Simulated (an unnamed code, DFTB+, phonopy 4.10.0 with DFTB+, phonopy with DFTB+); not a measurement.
# CaZn (Pm-3m): a ladder of cost for phonons, part 2 of 3

Wanted: phonons of CaZn (Pm-3m) from tight binding beside DFT.

unnamed code; DFT LDA, scalar-relativistic, plane waves, PAW (first level; the others are named where they enter).

So far. Step 4 (Relaxation): Little changed from the start: no atom moved by 0.005 Å and no cell edge by 0.1 %. Step 5 (Tight relaxation): The pressure is down to 5.5e-5 GPa, small enough for phonons. The relaxed cell has a = 3.543 Å (conventional setting).

### 6. Reference phonons by linear response

Linear response needs no supercell and no finite shift, so it serves as the reference.

input.yaml reads:

```yaml
crystal:
  lattice:
    - [3.5428573953, 0.0, 0.0]
    - [0.0, 3.5428573953, 0.0]
    - [0.0, 0.0, 3.5428573953]
  atoms:
    - { symbol: Ca, position: [0.0, 0.0, 0.0] }
    - { symbol: Zn, position: [0.5, 0.5, 0.5] }
kpoints:
  mp_grid: { grid: [12, 12, 12] }
hamiltonian:
  xc: lda
scf:
  occupations: { method: methfessel_paxton, width: 0.15 }
output:
  eigenvalues: true
phonons:
  method: dfpt
  qmesh: [3, 3, 3]
  temperatures: { t_max: 1000, t_step: 50 }
  qpath:
    path:
      - [[0.0, 0.0, 0.0], [0.0, 0.5, 0.0], [0.5, 0.5, 0.0], [0.0, 0.0, 0.0], [0.5, 0.5, 0.5], [0.0, 0.5, 0.0]]
      - [[0.5, 0.5, 0.5], [0.5, 0.5, 0.0]]
    npoints: 12
```

On the command line:

```
$ dft run input.yaml --threads 2 --pin off --max-ram 5120MiB --backend cpu --events-out ev --progress --plain --runs-dir out
```

Numbers of over 12 decimals in the logs are rounded to 6 here.

What it wrote:

```text
[...]
Crystal: 2 atoms, lattice volume = 44.469 Å³
Basis set: ecut = 420 eV, 895 PW (Γ), exchange–correlation on 48×48×48 points (8 copies of the dense FFT grid, shifted against one another)
Bands: 15, of which v1, the nominal top of the filled ones, is band 11 counted from 1 (10 counted from 0)
Symmetry: 48 space group operations
k-points: 84 of 1728
[...]
SCF iter   1: F=—  HF=-5019.337772 eV  |F-HF|=—  |Δ(HF+E_count)|=         —  Δρ=5.14e-3  dr2=6.06e-3  ethr=1.77e-3  ⟨swp⟩=6.1  Hψ=7227  notcnv=0
[...]
SCF iter   8: F=-5019.336300 eV  HF=-5019.336300 eV  |F-HF|=3.64e-12  |Δ(HF+E_count)|=  8.19e-11  S|Δr|=    0.00e0  Δρ=1.41e-7  dr2=5.20e-12  ethr=1.00e-12  ⟨swp⟩=4.7  Hψ=6427  notcnv=0
SCF 1 converged in 8 iterations: F = -5019.336300 eV  dr2 = 5.20e-12
[...]
SCF iter   3: F=-5019.336300 eV  HF=-5019.336300 eV  |F-HF|=3.64e-12  |Δ(HF+E_count)|=  1.09e-11  S|Δr|=    0.00e0  Δρ=1.77e-7  dr2=8.47e-12  ethr=1.00e-12  ⟨swp⟩=2.2  Hψ=3510  notcnv=0
SCF 2 converged in 3 iterations: F = -5019.336300 eV  dr2 = 8.47e-12
phonons: the bands overlap, so this run is a metal and interpolates without the dipole-dipole term. If the crystal is really an insulator or semiconductor, its LO-TO splitting is missing
NSCF: frozen V_eff on 84 k-points
[...]
DFPT response loops at q = (0, 0, 0) (fractional): preconditioner auto → Kerker (q_TF=auto, 2.426 Å⁻¹) (partly filled bands, converged f_vac=0.000); β = 1.00, the filter's whole step (`scf.mixing.beta` (0.50) is not read by the response loops under this deck's `scf.mixing.preconditioner`; to damp them name `kerker` or `kerker_dos`, under which they read `scf.mixing.beta`, and type it under 1.00, their step now; both keys bind the ground state too); Broyden in place of MSR1
[...]
SCF converged after 8 iterations
[...]
Free energy (F): -5019.336300 eV
[...]
Internal energy: -5019.335714 eV  (E = F + TS)
E sigma→0 (E₀):  -5019.336153 eV
Entropy (-TS):   -0.000586 eV (-0.293 meV/atom)
Fermi energy:    8.246440 eV
[...]
--- Band table (eV; the first three rows and the last of 84) ---
  k-point 0: bands = [... 7 lower, 1.2105, 1.2105, 1.4616, 9.6859, 9.6859, 13.1191, 13.1191, 13.1191]
  k-point 1: bands = [... 7 lower, 1.2076, 1.2115, 1.5557, 9.5580, 9.7151, 12.4721, 12.4721, 12.8558]
  k-point 2: bands = [... 7 lower, 1.1998, 1.2142, 1.8362, 9.0591, 9.7977, 11.8883, 11.8883, 12.5768]
  k-point 83: bands = [... 7 lower, 1.3292, 1.3292, 7.3953, 7.3953, 7.3953, 7.9002, 13.4067, 13.4067]
--- Phonons (Γ-DFPT): 2 representative perturbations + reference (Σ response iterations 7) ---
  ASR residual: 1.040e-4 → 0.000e0 eV/Å²; symmetrization residual: 5.395e-7 eV/Å²
  ASR residual per site (eV/Å²): 1.04e-4 4.35e-5
  Γ frequencies (cm⁻¹): 0.00 0.00 0.00 174.06 174.06 174.06
--- Phonons (arbitrary-q DFPT): 4 irreducible q on the 3×3×3 mesh ---
  q = [0.0000, 0.0000, 0.0000] (star 1, of the zone-centre solve; hermiticity 3.90e-7, symmetrization 7.91e-12): 0.00 0.00 0.00 174.06 174.06 174.06
  q = [0.0000, 0.0000, 0.3333] (star 6, 4 solved perturbations in 1848 linear systems a pass and spin channel, the states on 588 of 1728 k-point pairs; hermiticity 4.06e-7, symmetrization 1.39e-10): 86.86 87.46 87.46 154.27 154.27 181.68
[...]
q = [0.3333, 0.3333, 0.3333] (star 8, 2 solved perturbations on 936 of 1728 k-point pairs; hermiticity 3.74e-7, symmetrization 3.04e-13): 77.69 82.73 82.73 179.27 188.95 188.95
  sum rule: each row above includes the acoustic sum rule's correction from the zone centre's row sums; it moved no ω² by more than (0.84 cm⁻¹)²
  mesh force constants: q→R imaginary residual 1.30e-16; ASR residual 1.040e-4 → 0.000e0 eV/Å²; symmetrization residual 4.441e-15 eV/Å²
  interpolated dispersion: 74 rows × 6 modes
  density of states and harmonic sums: on the 18×18×18 q-mesh, interpolated from the force constants of a 3×3×3 supercell (no non-analytic term)
  largest difference from the sums on the solved wave vectors: F 3.04e-2 eV, S 3.99e-5 and C_V 9.53e-6 eV/K
  zero-point energy: 0.046773 eV/cell   skipped modes (ω ≤ 0): 3   left out of the sums: 8.57e-5 of the cell's modes: C_V's classical limit lies that fraction below 3 k_B per atom; for a crystal, a wire or a layer, F and S can be off by more, and a phonons.interpolated_qmesh denser along its periods is the remedy for the sampling
```

Run time: 2.3 min. Hardware: 2 threads of Intel Xeon Platinum 8488C (Sapphire Rapids), shared host; peak memory 1.8 GiB.

Numbers from this step:

* sum-rule residual before enforcement: 1.04e-4 eV/Å²
* lowest frequency on the path: 0 cm⁻¹
* share of modes beyond 3i cm⁻¹ on the dense interpolated mesh: 0
* mean frequency: 125.8 cm⁻¹
* Debye temperature (second moment): 252 K
* logarithmic mean frequency: 113.8 cm⁻¹
* highest optical zone-centre mode (no LO-TO term): 174.1 cm⁻¹
* lowest optical zone-centre mode: 174.1 cm⁻¹
* lowest mode on the q mesh (acoustic ones at the zone centre apart): 44.11 cm⁻¹
* zero-point energy per atom: 23.39 meV
* heat capacity at 300 K: 24.09 J/(mol atoms K)
* vibrational entropy at 300 K: 40.47 J/(mol atoms K)

Frequencies (cm⁻¹) at each irreducible wavevector; negative means imaginary. Frequencies by wavevector:

| q (fractions) | star | mode 1 | mode 2 | mode 3 | mode 4 | mode 5 | mode 6 |
| --- | --- | --- | --- | --- | --- | --- | --- |
| 0 0 0 | 1 | 0 | 0 | 0 | 174.1 | 174.1 | 174.1 |
| 0 0 0.3333 | 6 | 86.86 | 87.46 | 87.46 | 154.3 | 154.3 | 181.7 |
| 0 0.3333 0.3333 | 12 | 44.11 | 81.74 | 104.9 | 136.6 | 184.9 | 186.3 |
| 0.3333 0.3333 0.3333 | 8 | 77.69 | 82.73 | 82.73 | 179.3 | 188.9 | 188.9 |

No LO-TO term; unit eigenvectors of the mass-weighted matrix. Modes at Γ, with each element's share of the kinetic energy:

| mode | frequency (cm⁻¹) | symmetry | Ca % | Zn % |
| --- | --- | --- | --- | --- |
| 1 | 0.0 | T1u | 38 | 62 |
| 2 | 0.0 | T1u | 38 | 62 |
| 3 | 0.0 | T1u | 38 | 62 |
| 4 | 174.1 | T1u | 62 | 38 |
| 5 | 174.1 | T1u | 62 | 38 |
| 6 | 174.1 | T1u | 62 | 38 |

Displacements in mode 5 (174.1 cm⁻¹), the largest set to 1:
```
Ca1  0.00  0.03  1.00
Zn2  0.00 -0.02 -0.61
```

The lowest mode on the 3×3×3 mesh, acoustic ones at Γ apart, lies at 44 cm⁻¹.

### 7. Displaced cells, DFTB+ GFN1-xTB

Moving one atom of a 3×3×3 supercell by 0.03 Å and reading all forces gives a row of force constants; symmetry keeps the number of cells small. Extended tight binding keeps a minimal basis and fitted matrix elements, to save cost against DFT; its parameters were fitted to molecules.

This step: GFN1-xTB tight binding, periodic (DFTB+ 25.1).

forces.py reads:

```python
import os
import numpy as np
from ase.io import read, write
from ase.units import Rydberg
from ase.calculators.dftb import Dftb
from glob import glob

def calculator(label):
    return Dftb(label=label, directory=label, kpts={'size': (4, 4, 4), 'gamma': True}, Hamiltonian_='xTB', Hamiltonian_Method='GFN1-xTB', Hamiltonian_SCCTolerance=1e-8, Hamiltonian_MaxSCCIterations=200, Hamiltonian_Filling='Fermi { Temperature [K] = 1160 }', Hamiltonian_Mixer='Broyden { MixingParameter = 0.1 }')

forces = []
for name in sorted(glob('POSCAR-*')):
    atoms = read(name, format='vasp')
    atoms.calc = calculator(name.replace('POSCAR', 'disp'))
    forces.append(atoms.get_forces())
    print(name, 'energy', round(atoms.get_potential_energy(), 6), 'eV  largest force', round(float(abs(forces[-1]).max()), 5), 'eV/A', flush=True)
np.save('forces.npy', np.array(forces))
```

POSCAR reads:

```
Ca Zn
 1.0000000000000000
     3.5428573953398570    0.0000000000000000    0.0000000000000000
     0.0000000000000000    3.5428573953398570    0.0000000000000000
    -0.0000000000000000    0.0000000000000000    3.5428573953398570
 Ca  Zn 
   1   1
Direct
 -0.0000000000000000  0.0000000000000000  0.0000000000000000
  0.5000000000000000  0.5000000000000000  0.5000000000000000
```

displace.py reads:

```python
import phonopy
from phonopy.interface.calculator import read_crystal_structure, write_supercells_with_displacements
cell, info = read_crystal_structure('POSCAR', interface_mode='vasp')
ph = phonopy.Phonopy(cell, supercell_matrix=[3, 3, 3], primitive_matrix='P')
ph.generate_displacements(distance=0.03)
write_supercells_with_displacements('vasp', ph.supercell, ph.supercells_with_displacements)
ph.save('phonopy_disp.yaml')
print(len(ph.supercells_with_displacements), 'displaced supercells of', len(ph.supercell), 'atoms')
```

On the command line:

```
$ python displace.py
$ OMP_NUM_THREADS=2 python forces.py
```

What it wrote:

```text
Note: The following floating-point exceptions are signalling: IEEE_INVALID_FLAG IEEE_DIVIDE_BY_ZERO IEEE_OVERFLOW_FLAG IEEE_UNDERFLOW_FLAG IEEE_DENORMAL
ERROR STOP
ase.calculators.calculator.CalculationFailed: Calculator "dftb" failed with command "dftb+ > disp-001.out" failed in <dir> with error code 1
```

The run ended with an error: “ase.calculators.calculator.CalculationFailed”.

The program stopped before it gave forces, so this level gives no phonons.

### 8. The level's own cell, DFTB+ GFN1-xTB

A level has its own equilibrium cell, which is sought here; levels that aren't relaxed below take the first one's cell. 

relax.py reads:

```python
import os
import numpy as np
from ase.io import read, write
from ase.units import Rydberg
from ase.calculators.dftb import Dftb
from ase.constraints import FixSymmetry
from ase.optimize import BFGS
from ase.filters import FrechetCellFilter

def calculator(label):
    return Dftb(label=label, directory=label, kpts={'size': (12, 12, 12), 'gamma': True}, Hamiltonian_='xTB', Hamiltonian_Method='GFN1-xTB', Hamiltonian_SCCTolerance=1e-8, Hamiltonian_MaxSCCIterations=200, Hamiltonian_Filling='Fermi { Temperature [K] = 1160 }', Hamiltonian_Mixer='Broyden { MixingParameter = 0.1 }')

atoms = read('POSCAR')
atoms.set_constraint(FixSymmetry(atoms))
atoms.calc = calculator('relax')
opt = BFGS(FrechetCellFilter(atoms), trajectory='relax.traj')
if not opt.run(fmax=0.002, steps=60):
    raise RuntimeError('relaxation not converged')
print('cell', atoms.cell.cellpar().round(4), 'volume per atom', round(atoms.get_volume() / len(atoms), 4))
atoms.set_constraint()
if not os.environ.get('OMPI_COMM_WORLD_RANK', '0').strip('0'):
    write('POSCAR_relaxed', atoms, format='vasp', direct=True, parallel=False)
```

POSCAR is that of step 7.

On the command line:

```
$ OMP_NUM_THREADS=2 python relax.py
```

What it wrote:

```text
Note: The following floating-point exceptions are signalling: IEEE_INVALID_FLAG IEEE_DIVIDE_BY_ZERO IEEE_OVERFLOW_FLAG IEEE_UNDERFLOW_FLAG IEEE_DENORMAL
ERROR STOP
ase.calculators.calculator.CalculationFailed: Calculator "dftb" failed with command "dftb+ > relax.out" failed in <dir> with error code 1
```

The run stopped without converging: “ase.calculators.calculator.CalculationFailed”.

The self-consistent cycle didn't settle within its iterations, so this level gives no phonons.

### 9. Displaced cells, DFTB+ GFN2-xTB

Extended tight binding keeps a minimal basis and fitted matrix elements, to save cost against DFT; its parameters were fitted to molecules.

This step: GFN2-xTB tight binding, periodic (DFTB+ 25.1).

Edit forces.py of step 7 so:

```diff
@@ -8,3 +8,3 @@
 def calculator(label):
-    return Dftb(label=label, directory=label, kpts={'size': (4, 4, 4), 'gamma': True}, Hamiltonian_='xTB', Hamiltonian_Method='GFN1-xTB', Hamiltonian_SCCTolerance=1e-8, Hamiltonian_MaxSCCIterations=200, Hamiltonian_Filling='Fermi { Temperature [K] = 1160 }', Hamiltonian_Mixer='Broyden { MixingParameter = 0.1 }')
+    return Dftb(label=label, directory=label, kpts={'size': (4, 4, 4), 'gamma': True}, Hamiltonian_='xTB', Hamiltonian_Method='GFN2-xTB', Hamiltonian_SCCTolerance=1e-8, Hamiltonian_MaxSCCIterations=200, Hamiltonian_Filling='Fermi { Temperature [K] = 1160 }', Hamiltonian_Mixer='Broyden { MixingParameter = 0.1 }')
```

POSCAR is that of step 8.

displace.py is that of step 7.

On the command line:

```
$ python displace.py
$ OMP_NUM_THREADS=2 python forces.py
```

What it wrote:

```text
POSCAR-001 energy -691.916698 eV  largest force 0.13237 eV/A
POSCAR-002 energy -691.917193 eV  largest force 0.10294 eV/A
```

The largest force components lie between 0.10 and 0.13 eV/Å.

### 10. Force constants by phonopy, DFTB+ GFN2-xTB

Forces over shifts give the constants, symmetry fills in the rest, and the drift of the forces is removed so that the acoustic modes vanish at Γ. Only wavevectors that fit the supercell are exact.

phonons.py reads:

```python
import numpy as np
import phonopy

ph = phonopy.load('phonopy_disp.yaml', produce_fc=False, is_nac=False)
f = np.load('forces.npy')
ph.forces = f - f.mean(axis=1, keepdims=True)
ph.produce_force_constants()
ph.symmetrize_force_constants()
ph.run_mesh([3, 3, 3], is_gamma_center=True)
m = ph.get_mesh_dict()
for q, w, x in zip(m['qpoints'], m['weights'], m['frequencies']):
    print('q', np.round(q, 4), 'weight', w, 'THz', np.round(x, 3))
ph.run_mesh([15, 15, 15], is_gamma_center=True)
ph.run_thermal_properties(temperatures=[100, 300], cutoff_frequency=0.05)
for t, F, S, C in zip(*ph.thermal_properties.thermal_properties):
    print(f'T {t:.0f} K  F {F:.3f} kJ/mol  S {S:.3f} J/K/mol  Cv {C:.3f} J/K/mol')
```

On the command line:

```
$ python phonons.py
```

What it wrote:

```text
<dir> DeprecationWarning: get_mesh_dict() is deprecated. Use the mesh property to access the Mesh result object; its qpoints, weights, frequencies, eigenvectors, and group_velocities attributes replace the dict keys.
  m = ph.get_mesh_dict()
q [0. 0. 0.] weight 1 THz [-0.     0.     0.     5.845  5.845  5.845]
q [0.3333 0.     0.    ] weight 6 THz [2.757 2.757 3.607 5.094 5.094 5.715]
q [0.3333 0.3333 0.    ] weight 12 THz [1.493 2.852 3.363 4.601 5.828 6.419]
q [0.3333 0.3333 0.3333] weight 8 THz [2.56  2.852 2.852 5.843 5.843 6.067]
T 100 K  F 3.898 kJ/mol  S 28.142 J/K/mol  Cv 35.674 J/K/mol
T 300 K  F -7.143 kJ/mol  S 75.779 J/K/mol  Cv 47.841 J/K/mol
```

Worked out from the results:

| Property | Result |
| --- | --- |
| mean frequency | 138.6 cm⁻¹ |
| Debye temperature (second moment) | 276 K |
| logarithmic mean frequency | 126.6 cm⁻¹ |
| highest optical zone-centre mode (no LO-TO term) | 195.0 cm⁻¹ |
| lowest optical zone-centre mode | 195.0 cm⁻¹ |
| lowest mode on the q mesh (acoustic ones at the zone centre apart) | 49.8 cm⁻¹ |
| zero-point energy per atom | 25.79 meV |
| heat capacity at 300 K | 23.93 J/(mol atoms K) |
| vibrational entropy at 300 K | 37.91 J/(mol atoms K) |

No LO-TO term; unit eigenvectors of the mass-weighted matrix. The modes at Γ (shares of kinetic energy by element, %):

| mode | frequency (cm⁻¹) | symmetry | Ca % | Zn % |
| --- | --- | --- | --- | --- |
| 1 | 0.0 | T1u | 38 | 62 |
| 2 | 0.0 | T1u | 38 | 62 |
| 3 | 0.0 | T1u | 38 | 62 |
| 4 | 195.0 | T1u | 62 | 38 |
| 5 | 195.0 | T1u | 62 | 38 |
| 6 | 195.0 | T1u | 62 | 38 |

Frequencies (cm⁻¹) at each irreducible wavevector; negative means imaginary. Frequencies by wavevector:

| q (fractions) | star | mode 1 | mode 2 | mode 3 | mode 4 | mode 5 | mode 6 |
| --- | --- | --- | --- | --- | --- | --- | --- |
| 0 0 0 | 1 | 0 | 0 | 0 | 195 | 195 | 195 |
| 0.3333 0 0 | 6 | 91.96 | 91.96 | 120.3 | 169.9 | 169.9 | 190.6 |
| 0.3333 0.3333 0 | 12 | 49.8 | 95.13 | 112.2 | 153.5 | 194.4 | 214.1 |
| 0.3333 0.3333 0.3333 | 8 | 85.39 | 95.14 | 95.14 | 194.9 | 194.9 | 202.4 |

Phonopy, no LO-TO term. The phonon branches at the labelled points (cm⁻¹):

| point | branch 1 | branch 2 | branch 3 | branch 4 | branch 5 | branch 6 |
| --- | --- | --- | --- | --- | --- | --- |
| Γ | 0 | 0 | 0 | 195 | 195 | 195 |
| halfway | 70 | 70 | 101 | 181 | 181 | 191 |
| X | 123 | 123 | 134 | 149 | 149 | 192 |
| halfway | 81 | 84 | 124 | 144 | 196 | 209 |
| M | 33 | 33 | 126 | 139 | 220 | 220 |
| halfway | 54 | 91 | 122 | 169 | 170 | 208 |
| Γ | 0 | 0 | 0 | 195 | 195 | 195 |
| halfway | 81 | 81 | 106 | 182 | 194 | 194 |
| R | 110 | 110 | 110 | 199 | 199 | 199 |
| halfway | 72 | 88 | 114 | 172 | 196 | 212 |
| X | 123 | 123 | 134 | 149 | 149 | 192 |
| jump to R | 110 | 110 | 110 | 199 | 199 | 199 |
| halfway | 76 | 76 | 119 | 172 | 212 | 212 |
| M | 33 | 33 | 126 | 139 | 220 | 220 |

The phonon branches as a text plot (rows in cm⁻¹):

```
    216 |           ********                       **        ****
    207 |          ***    * **            ****  ***  **    **
    197 |**      **        *  ***********************  ** *
    188 |  ******  *           **  **            **  **  * *
    179 |   **              ****        *          *        *
    170 |         *          **      * *            ** *     *
    161 |     *  *          *         *               *       *
    151 |      ****        *                           ***
    142 |          ********                                    **
    133 |      **                                        *
    124 |     * ***********  *        **               ***    ***
    115 |    * * **        **                  *********  ****
    106 |     *             * *         *   *** *         *
     96 |   *      *       *         *   *****   *    *    *
     87 |          *                     ***     ******     *
     78 |    *            *  * *        *         ** *       *
     69 |  **       *               *  *            *
     60 |            *   *    * *     *                       *
     50 |  *               *****     *
     41 | *           * ***    *                               *
     32 |              **       ** **                           *
     23 |**                     *
     14 |*                       * *
      5 |                         *
         Γ      X      M          Γ            R        X|R     M
```

[end of part 2 of 3]

[Host names and launcher messages were left out of these logs when they were recorded.]

[Logs are printed without paths, hosts, clocks, repeated set-up lines and the standing remarks that a program may print on its own settings, such as how far it seeks lower states.]

[Hosts, paths, dates, database ids (printed as entryN), source tags and the programs' standing remarks are cut or masked in the printed files.]
